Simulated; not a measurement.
# Angle-resolved view of monolayer H-MoTe2, strain +1 %, part 3 of 3

Aim: the bands that angle-resolved photoemission would see on monolayer H-MoTe2, strain +1 %, and the vacuum level. Spin–orbit coupling is left out of the bands unless a step names it.

DFT, PBEsol, plane-wave PAW, scalar-relativistic; PAW set soft_1.

So far, gap on the k-mesh (eV): step 2 (the crystal that the slab is cut from) 0.737.

### Step 4. Bands by layer (continued)

Shapes are the site's partial DOS without matrix elements, which overweights lines from ligand s bands. Table of intensity, Mo L-beta2 by emission energy less the core level's binding energy, zero at the valence-band maximum; read off at these points:

```
emission energy less the core level's binding energy (eV)  intensity, Mo L-beta2 (% of the unpolarised maximum)
                                                   -14.00                                                  2.03
                                                   -13.50                                                  2.44
                                                   -13.00                                                  3.04
                                                   -12.50                                                  3.95
                                                   -12.00                                                  5.36
                                                   -11.50                                                  7.41
                                                   -11.00                                                  9.73
                                                   -10.50                                                  10.9
                                                   -10.00                                                  9.92
                                                    -9.50                                                  8.00
                                                    -9.00                                                  6.79
                                                    -8.50                                                  6.45
                                                    -8.00                                                  6.76
                                                    -7.50                                                  7.66
                                                    -7.00                                                  9.25
                                                    -6.50                                                  11.9
                                                    -6.00                                                  16.2
                                                    -5.50                                                  23.4
                                                    -5.00                                                  33.8
                                                    -4.50                                                  45.2
                                                    -4.00                                                  53.9
                                                    -3.50                                                  63.2
                                                    -3.00                                                  74.3
                                                    -2.50                                                  85.0
                                                    -2.00                                                  93.2
                                                    -1.50                                                  99.0
                                                    -1.25                                                 100.0
                                                    -1.00                                                  99.1
                                                    -0.50                                                  89.9
                                                     0.00                                                  66.9
                                                     0.50                                                  42.4
                                                     1.00                                                  26.8
```

Window up to 5.8 eV. Shell moments, by row:

```
element  shell  occupied states an atom  centre of occupied part (eV)  rms width of occupied part (eV)  centre up to the window's top (eV)  rms width up to the window's top (eV)
     Te     5s                    1.803                         -10.1                            2.521                              -9.302                                   3.99
     Te     5p                    3.996                        -2.774                            1.819                              -1.122                                  2.999
     Mo     5s                   0.5831                        -7.716                            4.153                               -2.04                                  6.809
     Mo    5p*                   0.2713                         -3.05                            2.911                               3.976                                  2.796
     Mo     4d                    5.539                        -2.442                            2.351                             -0.4099                                  2.989
```

Recipe: projected DOS times atomic cross section and asymmetry factor (linear light, 0° from the polarisation), occupied states only, Fermi edge at 77 K, a Lorentzian width of 0.2 eV growing by 0.03 eV per eV of binding energy, and a resolution of 0.35 eV. Each atom is damped by exp[−depth/(λ cos θ)], θ = 0° from the normal, λ from the universal curve. Curves are cut 10 eV under the photon energy, above any shell that the free atom's threshold puts out of reach, or at the lower edge of the window: 11.2 eV at 21.2 eV, 14.4 eV at 60 eV, 14.4 eV at 1486.7 eV, 14.4 eV at 2150 eV and 14.4 eV at 8047.8 eV. A star in tables and legends marks shells that hold the states left over by the projection (1.1 % of the filled ones), a stand-in for orbitals that the files don't project on. Matrix elements of the solid and inelastic losses aren't modelled, nor non-dipole terms, which matter above 3 keV.

Share of each shell in the spectrum's area (%), by photon energy:

```
shell  21.2 eV  60 eV  1486.7 eV  2150 eV  8047.8 eV
Te 5s      0.2   14.2       27.1     31.7       53.4
Te 5p     46.8   11.7       40.6     44.9       41.0
Mo 5s      0.0    0.8        1.1      1.3        2.0
Mo 4d     52.9   72.7       30.8     21.7        3.4
```

Cross sections used, in Mb an electron:

```
shell  21.2 eV  60 eV  1486.7 eV  2150 eV  8047.8 eV
Te 5s    0.034  0.061     8.4e-4   4.3e-4     3.3e-5
Te 5p      1.4  0.050     6.2e-4   3.1e-4     1.4e-5
Mo 5s    0.022  0.023     2.2e-4   1.1e-4     7.6e-6
Mo 4d      5.0   0.24     8.4e-4   2.7e-4     2.5e-6
```

Regions along c: top from 10.6 to 15.1 Å, middle from 8.7 to 9.9 Å.

States with weight above 0.08 nearest the zero at K of the zone, within the window kept, -5.4 to 4.2 eV (levels that the program groups as degenerate share a row):

```
E (eV)  weight, total  weight, top  weight, middle
 -4.33           1.00         0.31            0.07
 -3.79           1.00         0.28            0.17
 -2.93           1.00         0.24            0.37
 -2.87           1.00         0.39            0.03
 -1.63           1.00         0.24            0.24
  0.00           1.00         0.08            0.72
  1.04           1.00         0.03            0.64
  2.01           1.00         0.23            0.37
  2.58           1.00         0.09            0.67
  4.15           1.00         0.14            0.40
```

States with weight above 0.08 nearest the zero at Γ of the zone, within the window kept, -5.4 to 4.2 eV (levels that the program groups as degenerate share a row):

```
E (eV)  weight, total  weight, top  weight, middle
 -4.96           1.00         0.22            0.38
 -1.74           2.00         0.14            1.27
 -1.58           1.00         0.32            0.07
 -0.92           2.00         0.20            0.81
 -0.35           1.00         0.16            0.33
  3.11           2.00         0.61            0.31
  3.43           2.00         0.64            0.47
```

States with weight above 0.08 nearest the zero at M of the zone, within the window kept, -5.4 to 4.2 eV (levels that the program groups as degenerate share a row):

```
E (eV)  weight, total  weight, top  weight, middle
 -3.33           1.00         0.21            0.41
 -2.33           1.00         0.17            0.29
 -1.51           1.00         0.28            0.19
 -0.71           1.00         0.14            0.44
 -0.35           1.00         0.29            0.17
  1.41           1.00         0.05            0.78
  1.76           1.00         0.06            0.65
  3.39           1.00         0.20            0.30
  3.80           1.00         0.27            0.31
  4.00           1.00         0.26            0.29
```

The largest force component on a free atom is 0.076 eV/Å. The relaxation held a dispersion term that this run leaves out, so the two needn't agree; the term doesn't enter the levels.

### Step 5. Outcome

```
ionisation potential          : 5.02 eV
electron affinity (Kohn–Sham) : 3.97 eV
```

The valence top of monolayer H-MoTe2, strain +1 % lies 5.02 eV below the vacuum and the lowest empty level 3.97 eV. The gap on the path is direct at K. The scalar-relativistic gap is 0.31 eV wider than in the crystal as given, the usual direction, since the bands that disperse along the stacking narrow in few sheets; relaxation of the sheet may add to it. At 21.2 eV the valence spectrum has its highest listed peaks within 10.8 eV at 0.6 eV (Mo 4d), 1.3 eV (Mo 4d), 2.5 eV (Mo 4d), 3.2 eV (Te 5p) and 4.4 eV (Te 5p). At 1486.7 eV the valence spectrum has its highest listed peaks within 13 eV at 0.6 eV (Mo 4d), 1.3 eV (Te 5p), 2.6 eV (Te 5p), 3.3 eV (Te 5p) and 10.6 eV (Te 5s). The shell named is the one with most of the intensity, cross sections included, not always the one with most states there. In the main run, from 1486.7 eV towards hard X-rays the Te 5s share grows by 26 points, as its cross section falls more slowly with photon energy than those of the shells it gains on. The strain counts from the parent's lattice, not from this functional's own. Spin–orbit coupling is left out, which matters for the heavy atoms here. The affinity uses the Kohn–Sham gap, which is too small, so the true affinity is lower and the true ionisation potential usually higher.

What the underlying runs cost (Te2Mo, cutoff 420 eV), all on 4 threads of Arm Neoverse V1, shared host:

| run | level | atoms | k-mesh | dense mesh | wall time |
| --- | --- | --- | --- | --- | --- |
| SCF and DOS | PBEsol | 6 | 12×12×2 | 12×12×4 | 12 s |
| relaxation of atoms | PBEsol+D3(BJ) | 3 | 6×6×1 | – | 3.8 s |
| SCF, states at listed k-points and DOS | PBEsol | 3 | 12×12×1 | – | 11 s |

[Logs are printed without paths, hosts, clocks, repeated set-up lines and the standing remarks that a program may print on its own settings, such as how far it seeks lower states.]

[Hosts, paths, dates, database ids (printed as entryN), source tags and the programs' standing remarks are cut or masked in the printed files.]

[Maps of the electrostatic potential energy from the program leave out the sawtooth potential of an applied field or a dipole correction, so their vacuum need not be flat; work functions include it.]
